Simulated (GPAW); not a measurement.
# The (110) face of bcc Ba (4-atom slab): surface electronic structure

Aim: the bands that angle-resolved photoemission would see on the (110) face of bcc Ba (4-atom slab), and the vacuum level. Spin–orbit coupling is left out of the bands unless a step names it.

Method: DFT, PBEsol, PAW datasets of GPAW, plane waves, scalar-relativistic, in GPAW 26.7.0.

Most raw output is cut from this account.

## 1. The structure

The cell holds 4 atoms: 4 Ba. Cell: a = 4.341 Å, b = 7.089 Å, c = 26.634 Å, α = 90.0°, β = 90.0°, γ = 144.7°. It derives from Ba. How the cell was made: stoichiometric; both faces alike. Regions: L1, 1 atom (1 Ba); L2, 1 atom (1 Ba); L3, 1 atom (1 Ba); rest, 1 atom (1 Ba). Vacuum lies along c.

Structure file:

```
Ba
1.0
     4.34139    0.00000    0.00000
    -5.78851    4.09310    0.00000
     0.00000    0.00000   26.63418
Ba
4
Cartesian
  0.0000 0.0000 18.6342
  -2.8943 2.0465 15.0895
  0.0000 0.0000 11.5447
  -2.8943 2.0465 8.0000
```

## 2. Relaxing the atoms

The cut or typed positions aren't at rest, and spectra shift with geometry, so the relaxation comes first. 2 atoms are held to stand for the bulk.

Input file run.py:

```python
import json
import numpy as np
from ase import Atoms
from ase.parallel import paropen
from gpaw import GPAW, PW, FermiDirac, Mixer, MixerDif, setup_paths
from ase.constraints import FixAtoms
from ase.optimize import BFGS

setup_paths.insert(0, '.')
atoms = Atoms(['Ba', 'Ba', 'Ba', 'Ba'],
              cell=[[4.341385, 0.0, 0.0], [-5.788514, 4.093097, 0.0], [0.0, 0.0, 26.634179]],
              scaled_positions=[[0.0, 0.0, 0.699634], [0.0, 0.5, 0.566545], [0.0, 0.0, 0.433455], [0.0, 0.5, 0.300366]],
              pbc=(True, True, True))
params = dict(mode=PW(420),
              xc='PBEsol',
              kpts={'size': (12, 12, 1), 'gamma': True},
              occupations=FermiDirac(0.05),
              nbands=-8,
              maxiter=200,
              txt='gs.txt',
              mixer=Mixer(0.05, 8, 80))
atoms.set_constraint(FixAtoms([1, 2]))
atoms.calc = calc = GPAW(**params)
opt = BFGS(atoms, trajectory='relax.traj', logfile='relax.log')
done = opt.run(fmax=0.03, steps=45)
atoms.get_potential_energy()
ef = calc.get_fermi_level()
nk, ns = len(calc.get_ibz_k_points()), calc.get_number_of_spins()
out = dict(free=atoms.get_potential_energy(force_consistent=True), ef=ef, nel=calc.get_number_of_electrons(), cell=atoms.cell[:], frac=atoms.get_scaled_positions(wrap=False),
           eig=[[calc.get_eigenvalues(k, s) for k in range(nk)] for s in range(ns)], forces=atoms.get_forces(apply_constraint=False), done=bool(done))
out['v'] = calc.get_electrostatic_potential().mean(axis=(0, 1))
with paropen('out.json', 'w') as f:
    json.dump(out, f, default=lambda a: a.tolist())
```

On the command line:

```
$ gpaw-setup -f PBEsol Ba > setup.log
$ OMP_NUM_THREADS=1 mpirun -n 4 gpaw python run.py > run.log
```

Wall time 8.1 min (4 MPI ranks of Intel Xeon Platinum 8259CL at 2.50GHz (Skylake/Cascade Lake), shared host).

Step by step:

```
step  energy less that of the first step (eV)  largest force (eV/Å)
   1                                   0.0000                0.1325
   2                                  -0.0005                0.1334
   3                                  -0.0228                0.0261
```

The atoms that moved most (Å):

```
atom     dx     dy      dz  length
 Ba1  0.000  0.000  -0.202   0.202
 Ba4  0.000  0.000   0.202   0.202
```

Final coordinates:

```
Ba
1.0
     4.34138    0.00000    0.00000
    -5.78851    4.09310    0.00000
     0.00000    0.00000   26.63418
Ba
4
Cartesian
  0.0000 0.0000 18.4323
  -2.8943 2.0465 15.0895
  0.0000 0.0000 11.5447
  -2.8943 2.0465 8.2015
```

Numbers from this step:

```
free energy               : -7.627 eV
Fermi energy              : 1.574 eV
work function, upper face : 2.434 eV
work function, lower face : 2.434 eV
```

The relaxation ends 5.7 meV an atom lower, with a reported largest force of 0.026 eV/Å.

## 3. Layer-resolved bands, DOS and potential

This is the main run. States are solved along the surface zone's path and weighed by where they lie along the normal, since photoemission sees the top layers.

Input file run.py:

```python
import json
import numpy as np
from ase import Atoms
from ase.parallel import paropen
from gpaw import GPAW, PW, FermiDirac, Mixer, MixerDif, setup_paths

setup_paths.insert(0, '.')
atoms = Atoms(['Ba', 'Ba', 'Ba', 'Ba'],
              cell=[[4.341385, 0.0, 0.0], [-5.788514, 4.093097, 0.0], [0.0, 0.0, 26.634179]],
              scaled_positions=[[0.0, 0.0, 0.692054], [0.0, 0.5, 0.566545], [0.0, 0.0, 0.433455], [0.0, 0.5, 0.307933]],
              pbc=(True, True, True))
params = dict(mode=PW(420),
              xc='PBEsol',
              kpts={'size': (14, 14, 1), 'gamma': True},
              occupations=FermiDirac(0.05),
              nbands=-14,
              maxiter=200,
              txt='gs.txt',
              mixer=Mixer(0.05, 8, 80))
atoms.calc = calc = GPAW(**params)
atoms.get_potential_energy()
ef = calc.get_fermi_level()
nk, ns = len(calc.get_ibz_k_points()), calc.get_number_of_spins()
out = dict(free=atoms.get_potential_energy(force_consistent=True), ef=ef, nel=calc.get_number_of_electrons(), cell=atoms.cell[:], frac=atoms.get_scaled_positions(wrap=False),
           eig=[[calc.get_eigenvalues(k, s) for k in range(nk)] for s in range(ns)], forces=atoms.get_forces(apply_constraint=False))
out['v'] = calc.get_electrostatic_potential().mean(axis=(0, 1))
out['site_potential'] = calc.get_atomic_electrostatic_potentials()
dos = calc.dos(shift_fermi_level=False)
e = ef + np.arange(-30, 12, 0.05)
out['e'], out['dos'] = e - ef, dos.raw_dos(e, width=0.15)
kpts = [[0.5, 0.0, 0.0], [0.458333, 0.0, 0.0], [0.416667, 0.0, 0.0], [0.375, 0.0, 0.0], ..., [0.025, 0.025, 0.0]]  # list cut here
bands = calc.fixed_density(kpts=kpts, symmetry='off', txt='bands.txt', convergence={'bands': -3})
out['band_e'] = [[bands.get_eigenvalues(k, s) for k in range(len(kpts))] for s in range(ns)]
bands.write('bands.gpw', mode='all')
with paropen('out.json', 'w') as f:
    json.dump(out, f, default=lambda a: a.tolist())
```

Run time: 12 min. Hardware: 4 MPI ranks.

This step gave:

* free energy: -7.628 eV
* Fermi energy: 1.572 eV
* work function, upper face: 2.436 eV
* work function, lower face: 2.436 eV
* DOS at the Fermi level: 5.146 states/eV/cell

A(k,E), total over k along the path and E. Zero: Fermi level.

Ten even steps from '_' (0.01 eV⁻¹) to '@' (7.57 eV⁻¹), each cell a mean:
```
==::....------====::------------++++==::::------====--------
====--::--==++****==::::::::::++==--==------==++****++--::::
==++++**++++**++******++**++++++======++++++++**++++****++**
==++##%%%%%%******##@@@@@@@@@@++====++##@@@@%%##****##%%@@@@
::==@@%%**==--------====--==++**++++####++++==--------====--
**##**==--::..__....::::::----++++******++--::..__....::::::
++--..::::::......::::==++++==--------::----::::....::::--++
..______::::::::::::--::::::..::::::______::::::::::::::--::
________..::..::..::::____________________..::..::::::::..__
__________..::::::::________________________..::::::::..____
____________..::::____________________________..::::..______
____________________________________________________________
____________________________________________________________
____________________________________________________________
____________________________________________________________
____________________________________________________________
____________________________________________________________
____________________________________________________________
____________________________________________________________
____________________________________________________________
____________________________________________________________
____________________________________________________________
```
Columns: k along the path (Å⁻¹) from 0 to 4.72 (not evenly spaced); rows upwards: E (eV) from -7.7 to 2.24.

A(k,E), top over k along the path and E. Zero: Fermi level.

Ten even steps from '0' (0.00 eV⁻¹) to '9' (2.11 eV⁻¹), each cell a mean:
```
531134323345554455422343333455
653334444432223543443444444322
568754545545654455566545445546
347888777899898555589988778998
247765444444446755775544444444
675332111123334455555321111233
431222101234554333212321011235
100022212232111121000222112221
000002222210000000000022222200
000001222100000000000012222000
000000121000000000000001211000
000000000000000000000000000000
000000000000000000000000000000
000000000000000000000000000000
000000000000000000000000000000
000000000000000000000000000000
000000000000000000000000000000
000000000000000000000000000000
000000000000000000000000000000
000000000000000000000000000000
000000000000000000000000000000
000000000000000000000000000000
```
Columns: k along the path (Å⁻¹) from 0 to 4.72 (not evenly spaced); rows upwards: E (eV) from -7.7 to 2.24.

A(k,E), middle over k along the path and E. Zero: Fermi level.

Values in eV⁻¹, 12 rows by 16 columns, each cell a mean:
```
0.49 0.32 0.47 0.79 0.81 0.28 0.23 0.24 0.60 0.59 0.50 0.41 0.68 0.92 0.38 0.22
0.68 0.72 1.12 0.99 1.00 1.25 1.23 1.20 0.82 0.71 0.86 1.21 1.07 0.93 1.21 1.26
0.78 1.56 0.93 0.30 0.26 0.55 0.64 0.70 0.76 0.84 1.12 0.86 0.38 0.23 0.47 0.62
0.87 0.48 0.46 0.29 0.28 0.43 0.70 0.70 0.63 0.72 0.66 0.52 0.34 0.24 0.38 0.64
0.10 0.07 0.30 0.32 0.33 0.35 0.18 0.15 0.24 0.16 0.08 0.29 0.32 0.35 0.34 0.23
0.03 0.03 0.09 0.30 0.31 0.11 0.04 0.03 0.04 0.03 0.03 0.06 0.28 0.30 0.19 0.04
0.02 0.02 0.02 0.07 0.07 0.02 0.02 0.02 0.02 0.02 0.02 0.02 0.05 0.09 0.03 0.02
0.01 0.01 0.01 0.02 0.02 0.01 0.01 0.01 0.01 0.01 0.01 0.01 0.02 0.02 0.01 0.01
0.01 0.01 0.01 0.01 0.01 0.01 0.01 0.01 0.01 0.01 0.01 0.01 0.01 0.01 0.01 0.01
0.01 0.01 0.01 0.01 0.01 0.01 0.01 0.01 0.01 0.01 0.01 0.01 0.01 0.01 0.01 0.01
0.00 0.00 0.00 0.00 0.00 0.00 0.00 0.00 0.00 0.00 0.00 0.00 0.00 0.00 0.00 0.00
0.00 0.00 0.00 0.00 0.00 0.00 0.00 0.00 0.00 0.00 0.00 0.00 0.00 0.00 0.00 0.00
```
Columns: k along the path (Å⁻¹) from 0 to 4.72 (not evenly spaced); rows upwards: E (eV) from -7.7 to 2.24.

Peaks of A(k,E) at the labelled points: for each region the eleven nearest the zero at most, each over 6 % of that point's highest, and the highest may be left out; weight and spread sum the levels within three half widths or 0.3 eV, so near peaks share levels. Peaks of the spectral function, the first 40 of 62 rows:

```
point  weight on  E (eV)  A (1/eV)  weight near the peak  rms spread of levels (eV)
(½,0)      total   -0.42     6.644                     6                       0.21
(½,0)      total    0.68     3.522                     3                      0.286
(½,0)      total    1.38     4.446                     3                      0.116
(½,0)      total    2.04     4.254                     4                      0.299
(½,0)        top   -0.42     1.625                 1.537                      0.215
(½,0)        top    0.68     0.808                 0.751                      0.304
(½,0)        top    1.38     1.639                 1.151                      0.113
(½,0)        top    2.04     1.369                 1.312                      0.303
(½,0)     middle   -0.42     1.468                 1.203                      0.184
(½,0)     middle    0.66     1.126                 0.746                      0.082
(½,0)     middle    1.52     0.446                 0.632                      0.303
(½,0)     middle    2.06     0.885                 0.841                      0.265
    Γ      total    -2.6     1.992                     2                      0.223
    Γ      total   -2.18     2.105                     2                      0.223
    Γ      total    -1.5     2.118                     2                       0.24
    Γ      total   -1.04     2.067                     2                       0.24
    Γ      total     0.5     4.927                     4                      0.148
    Γ      total     1.3     4.873                     7                       0.36
    Γ      total    1.78     5.745                     7                      0.355
    Γ        top   -2.58     0.444                 0.572                       0.21
    Γ        top   -2.16     0.726                 0.572                       0.21
    Γ        top    -1.5      0.63                 0.456                       0.22
    Γ        top   -1.06     0.371                 0.456                       0.22
    Γ        top    0.48     1.841                 1.518                      0.153
    Γ        top    1.32     1.074                 1.553                      0.397
    Γ        top    1.78     1.065                 1.222                      0.293
    Γ     middle    -2.6     0.519                 0.338                      0.134
    Γ     middle    -1.5     0.498                 0.507                       0.24
    Γ     middle   -1.04     0.498                 0.507                       0.24
    Γ     middle     0.7     0.574                 0.907                      0.274
    Γ     middle    1.26     1.293                  1.43                      0.275
    Γ     middle    1.78     1.495                 1.714                      0.274
(0,½)      total   -0.74     4.695                     4                      0.134
(0,½)      total   -0.58     4.758                     4                      0.134
(0,½)      total    0.74       7.3                     8                      0.234
(0,½)      total     2.1     3.615                     2                          0
(0,½)        top   -0.56     1.405                 1.057                      0.128
(0,½)        top    0.54     1.843                 2.162                      0.257
(0,½)        top    2.12     1.379                 0.765                          0
(0,½)     middle    -0.8      1.16                 0.814                      0.112
```

From the Fermi level. The planar mean, electrostatic potential by z:

```
z (Å)  planar mean, electrostatic potential (eV)
  0.0                                       2.44
  0.5                                       2.44
  1.0                                       2.44
  1.5                                       2.44
  2.0                                       2.44
  2.5                                       2.44
  3.0                                       2.43
  3.5                                       2.43
  4.0                                       2.42
  4.5                                       2.40
  5.0                                       2.34
  5.5                                       2.20
  6.0                                       1.88
  6.5                                       1.18
  7.0                                     -0.425
  7.5                                      -5.10
  8.0                                      -15.9
  8.5                                      -13.7
  9.0                                      -3.25
  9.5                                      0.555
 10.0                                       1.15
 10.5                                     -0.714
 11.0                                      -7.59
 11.5                                      -17.6
 12.0                                      -9.75
 12.5                                      -1.49
 13.0                                       1.13
 13.5                                       1.38
 14.0                                     -0.446
 14.5                                      -6.72
 15.0                                      -17.4
 15.5                                      -10.8
 16.0                                      -1.86
 16.5                                      0.934
 17.0                                      0.943
 17.5                                      -1.74
 18.0                                      -10.4
 18.5                                      -17.8
 19.0                                      -7.59
 19.5                                      -1.21
 20.0                                      0.881
 20.5                                       1.74
 21.0                                       2.14
 21.5                                       2.31
 22.0                                       2.39
 22.5                                       2.42
 23.0                                       2.43
 23.5                                       2.43
 24.0                                       2.44
 24.5                                       2.44
 25.0                                       2.44
 25.5                                       2.44
 26.0                                       2.44
 26.5                                       2.44
```

[end of part 1 of 2]

[Logs are printed without paths, hosts, clocks, repeated set-up lines and the standing remarks that a program may print on its own settings, such as how far it seeks lower states.]

[Hosts, paths, dates, database ids (printed as entryN), source tags and the programs' standing remarks are cut or masked in the printed files.]

[Maps of the electrostatic potential energy from the unnamed code leave out the sawtooth potential of an applied field or a dipole correction, so their vacuum need not be flat; work functions include it.]
